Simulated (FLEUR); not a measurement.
# FeClO: exchange couplings by hand from total energies

Can a spin model with two couplings foretell the energy of a further order of FeClO?

Program: FLEUR MaX-R8.1. Level of theory: PBE with U = 4.5 eV on Fe d; all-electron FLAPW, Dirac cores, scalar-relativistic bands. Results are calculated unless marked as measured.

The database entry behind the starting cell differs from later determinations by our own check (an axis about 3.3 % short against later determinations), so it need not match the best structure at ambient conditions.

### Step 1. Starting point

The structure is orthorhombic, space group Pmmn (No. 59). The conventional cell has a = 3.300 Å, b = 3.750 Å, c = 7.650 Å, α = 90.00°, β = 90.00°, γ = 90.00°. Fe has 4 O at 1.88 to 2.15 Å and 2 Cl at 2.29 Å nearest. Nearest to Cl lie 2 Fe at 2.29 Å. O has 4 Fe at 1.88 to 2.15 Å nearest. Farther neighbours and most contacts between anions are not listed.

Coordinates:

```xyz
6
Lattice="3.3000 0.0000 0.0000 0.0000 3.7500 0.0000 0.0000 0.0000 7.6500" Properties=species:S:1:pos:R:3 pbc="T T T"
Fe    0.0000    1.8750    0.7421
Fe    1.6500    0.0000    6.9080
Cl    1.6500    1.8750    2.3333
Cl    0.0000    0.0000    5.3167
O     1.6500    1.8750    7.0151
O     0.0000    0.0000    0.6350
```

### Step 2. The parallel order

All energies count from this run. The U counters the self-interaction that shrinks the moments of a localised shell.

inpgen writes inp.xml from crystal.txt; cutoffs, mixing, functional, smearing and local orbitals are then set in the file. The k list default-1 (kpts.xml, not shown) is a Γ-centred 8×6×4 mesh; where the ranks do not divide the number of points, some are split in two of half the weight.

Contents of inp.xml:

```
<?xml version="1.0" encoding="UTF-8" standalone="no"?>
<fleurInput fleurInputVersion="0.39">
   <comment>
      FeClO
   </comment>
   <calculationSetup>
      <cutoffs Kmax="4.4" Gmax="13.2" GmaxXC="13.2" numbands="0"/>
      <scfLoop itmax="120" minDistance="0.0001" maxIterBroyd="15" imix="Anderson" alpha="0.05" precondParam="0.0" spinf="2.0" sdNocoIR="T"/>
      <coreElectrons ctail="T" frcor="F" kcrel="0" coretail_lmax="0"/>
      <xcFunctional name="pbe" relativisticCorrections="F"/>
      <magnetism jspins="2"/>
      <soc l_soc="F" theta="0.0" phi="0.0" spav="F"/>
      <expertModes spex="0" secvar="F"/>
      <geometryOptimization l_f="F" forcealpha="1.0" forcemix="BFGS" epsdisp="0.00001" epsforce="0.00001"/>
      <ldaU l_linMix="F" mixParam="0.05" spinf="1.0"/>
   </calculationSetup>
   <cell>
      <bzIntegration valenceElectrons="58.0" mode="hist" fermiSmearingEnergy="0.00183747">
         <kPointListSelection listName="default-1"/>
         <xi:include xmlns:xi="http://www.w3.org/2001/XInclude" href="kpts.xml"> </xi:include>
      </bzIntegration>
      <xi:include xmlns:xi="http://www.w3.org/2001/XInclude" href="sym.xml"> </xi:include>
      <bulkLattice scale="1.0">
         <bravaisMatrix>
            <row-1>    6.2360962111799996     0.0000000000000000     0.0000000000000000</row-1>
            <row-2>    0.0000000000000000     7.0864729672499998     0.0000000000000000</row-2>
            <row-3>    0.0000000000000000     0.0000000000000000    14.4564048531899996</row-3>
         </bravaisMatrix>
      </bulkLattice>
   </cell>
   <atomSpecies>
      <species name="Iron (Fe) 4.001" element="Fe" atomicNumber="26">
         <mtSphere radius="2.21" gridPoints="731" logIncrement="0.017"/>
         <atomicCutoffs lmax="8" lnonsphr="6"/>
         <electronConfig flipSpins="F">
            <coreConfig>(1s1/2) (2s1/2) (2p1/2) (2p3/2)</coreConfig>
            <valenceConfig>(3s1/2) (3p1/2) (3p3/2) (4s1/2) (3d3/2) (3d5/2)</valenceConfig>
            <stateOccupation state="(3d3/2)" spinUp="2.0" spinDown="0.4"/>
            <stateOccupation state="(3d5/2)" spinUp="3.0" spinDown="0.6"/>
         </electronConfig>
         <energyParameters s="4" p="4" d="3" f="4"/>
         <ldaU l="2" U="4.5" J="0.0" l_amf="F"/>
         <lo type="SCLO" l="0" n="3" eDeriv="0"/>
         <lo type="SCLO" l="1" n="3" eDeriv="0"/>
      </species>
      <species name="Chlorine (Cl)" element="Cl" atomicNumber="17">
         <mtSphere radius="2.01" gridPoints="665" logIncrement="0.017"/>
         <atomicCutoffs lmax="8" lnonsphr="6"/>
         <electronConfig flipSpins="F">
            <coreConfig>(1s1/2) (2s1/2) (2p1/2) (2p3/2)</coreConfig>
            <valenceConfig>(3s1/2) (3p1/2) (3p3/2)</valenceConfig>
            <stateOccupation state="(3p1/2)" spinUp="0.833333" spinDown="0.833333"/>
            <stateOccupation state="(3p3/2)" spinUp="1.666667" spinDown="1.666667"/>
         </electronConfig>
         <energyParameters s="3" p="3" d="3" f="4"/>
      </species>
      <species name="Oxygen (O)" element="O" atomicNumber="8">
         <mtSphere radius="1.25" gridPoints="415" logIncrement="0.025"/>
         <atomicCutoffs lmax="6" lnonsphr="4"/>
         <electronConfig flipSpins="F">
            <coreConfig>(1s1/2)</coreConfig>
            <valenceConfig>(2s1/2) (2p1/2) (2p3/2)</valenceConfig>
            <stateOccupation state="(2p1/2)" spinUp="0.666667" spinDown="0.666667"/>
            <stateOccupation state="(2p3/2)" spinUp="1.333333" spinDown="1.333333"/>
         </electronConfig>
         <energyParameters s="2" p="2" d="3" f="4"/>
      </species>
   </atomSpecies>
   <atomGroups>
      <atomGroup species="Iron (Fe) 4.001">
         <relPos label="                   1">-1.000/4.000 1.000/4.000 .0970000000</relPos>
         <relPos label="                   2">1.000/4.000 -1.000/4.000 -.0970000000</relPos>
         <force calculate="T" relaxXYZ="TTT"/>
      </atomGroup>
      <atomGroup species="Chlorine (Cl)">
         <relPos label="                   3">1.000/4.000 1.000/4.000 .3050000000</relPos>
         <relPos label="                   4">-1.000/4.000 -1.000/4.000 -.3050000000</relPos>
         <force calculate="T" relaxXYZ="TTT"/>
      </atomGroup>
      <atomGroup species="Oxygen (O)">
         <relPos label="                   5">1.000/4.000 1.000/4.000 -.0830000000</relPos>
         <relPos label="                   6">-1.000/4.000 -1.000/4.000 .0830000000</relPos>
         <force calculate="T" relaxXYZ="TTT"/>
      </atomGroup>
   </atomGroups>
   <output dos="F" band="F" slice="F">
      <bandDOS minEnergy="-.5*Htr" maxEnergy="0.5*Htr" sigma="0.015" storeEVData="T"/>
      <plotting iplot="0" polar="F">
         <plot TwoD="T" vec1="  1.0  0.0  0.0" vec2="  0.0  1.0  0.0" vec3="  0.0  0.0  1.0" zero="  0.0  0.0  0.0" file="plot"/>
      </plotting>
      <moessbauerParams electricFieldGradient="F" isomerShift="F" coreHyperfine="F" valenceHyperfine="F"/>
   </output>
</fleurInput>
```

Contents of crystal.txt:

```
FeClO
&input film=F cartesian=F /
3.30000000000  0.00000000000  0.00000000000
0.00000000000  3.75000000000  0.00000000000
0.00000000000  0.00000000000  7.65000000000
1.8897261246
1.0 1.0 1.0

6
26 0.00000000000  0.50000000000  0.09700000000 : 4.001
26 0.50000000000  0.00000000000  0.90300000000 : 4.001
17 0.50000000000  0.50000000000  0.30500000000
17 0.00000000000  0.00000000000  0.69500000000
8 0.50000000000  0.50000000000  0.91700000000
8 0.00000000000  0.00000000000  0.08300000000

&kpt div1=8 div2=6 div3=4 gamma=T /
```

Launch:

```
OMP_NUM_THREADS=1 inpgen -f crystal.txt > inpgen.log  # inp.xml is then edited as shown
OMP_NUM_THREADS=1 mpirun -n 4 fleur_MPI > fleur.log
```

What it wrote:

```text
Welcome to FLEUR        (www.flapw.de)
      MaX-Release 8.1          (www.max-centre.eu)

 ========== k-point set info ==========
 Selected k-point list: default-1
 k-point list type: mesh
 8 x 6 x 4
 Number of k points: 60

 [... set-up left out ...]
 no density matrix found ... skipping LDA+U
 Reset of history
 Iteration:     1   Distance:      19.77092093 me/bohr^3
 Iteration:     2   Distance:      18.36335013 me/bohr^3
 Iteration:     3   Distance:      15.47957359 me/bohr^3
 Iteration:     4   Distance:       9.96390200 me/bohr^3
[...]
[... left out ...]
            <freeEnergy value="-3618.9499989439"/>
            <extrapolationTo0K value="-3618.9499989439"/>
         </totalEnergy>
         [... left out ...]
         <ldaUDensityMatrixConvergence>
            <distance spin="1" distance="0.000001"/>
            <distance spin="2" distance="0.000002"/>
         </ldaUDensityMatrixConvergence>
         <densityConvergence units="me/bohr^3">
            <chargeDensity spin="1" distance="0.0000446131"/>
            <chargeDensity spin="2" distance="0.0000428266"/>
            <overallChargeDensity distance="0.0000651820"/>
            <spinDensity distance="0.0000583111"/>
         </densityConvergence>
      </iteration>
```

The job ended after 1.9 min (4 MPI ranks of AMD EPYC 9R45, shared host; peak memory 0.48 GiB; 7.5 min of CPU time).

Spin moment in the muffin-tin sphere by atom:

```csv
atom,spin moment in the muffin-tin sphere (μB)
Fe1,4.19
Fe2,4.19
Cl3,0.23
Cl4,0.23
O5,0.32
O6,0.32
```

Read from the output:

- free energy: -98476.6462 eV
- program's band gap on this mesh (in a metal only a level spacing): 0.8497 eV
- magnetization: 10 μB
- final state: ferromagnetic

After 23 cycles the largest moment stands at 4.19 μB.

### Step 3. The orders used for the fit

The other orders were run with the same settings, on meshes that hold the same points. Free energies are divided by the number of Fe atoms; q is in fractions of the reciprocal vectors of the first run's cell.

```
              order  atoms   mesh  free energy (eV)    eV per Fe  largest moment (μB)
               F ++      6  8×6×4       -98476.6462  -49238.3231                 4.19
              AF +-      6  8×6×4       -98476.6562  -49238.3281                 4.17
AF q=(1/2,0,0) +-+-     12  4×6×4      -196953.4460  -49238.3615                 4.15
```

### Step 4. Counting neighbours

With E = −Σ J e_i·e_j over ordered pairs of unit vectors, turning a neighbour from parallel to opposed costs 2J a Fe atom. So an order lies 2 Σ n J over the parallel one, n being the opposed neighbours in each shell.

```
shell  distance (Å)  neighbours  opposed in AF +-  opposed in AF q=(1/2,0,0) +-+-  opposed in AF q=(0,1/2,0) +-+-
   J1          2.91           4                 4                               2                               2
   J2          3.30           2                 0                               2                               0
   J3          3.75           2                 0                               0                               2
```

Only J1 and J2 are kept.

### Step 5. Solving

```
2 × 4 × J1 = -5.0 meV    (AF +-)
2 × 2 × J1 + 2 × 2 × J2 = -38.4 meV    (AF q=(1/2,0,0) +-+-)
J1 = -0.62 meV
J2 = -8.98 meV
```

### Step 6. The test

The couplings now give the orders that were left out:

```
2 × 2 × (-0.62) = -2.5 meV    (AF q=(0,1/2,0) +-+-)
```

The runs themselves:

| order | atoms | mesh | free energy (eV) | eV per Fe | largest moment (μB) | over the parallel order (meV) | foretold (meV) |
| --- | --- | --- | --- | --- | --- | --- | --- |
| AF q=(0,1/2,0) +-+- | 12 | 8×3×4 | -196953.8297 | -49238.4574 | 4.11 | -134.3 | -2.5 |

### Step 7. What came out

| Item | Value |
| --- | --- |
| J1 (Fe–Fe at 2.91 Å) | -0.62 meV |
| J2 (Fe–Fe at 3.30 Å) | -8.98 meV |
| largest miss on the orders left out | 132 meV |

In words: The model misses the order left out by 132 meV, 98 % of the largest distance from the parallel order, so it fails: these couplings alone don't describe the crystal. The largest moments of the orders differ by 2.0 % of the greatest. Shells that were dropped are folded into the couplings or show in the miss.

[Logs and program files are shortened in this print: banners, set-up blocks, solver, clock and traceback lines can be left out without a mark of their own.]

[Logs are printed without paths, hosts, clocks, repeated set-up lines and the standing remarks that a program may print on its own settings, such as how far it seeks lower states.]

[Hosts, paths, dates, database ids (printed as entryN), source tags and the programs' standing remarks are cut or masked in the printed files.]

[Where a cell is said to come from a database of computed structures, the database is the Materials Project.]
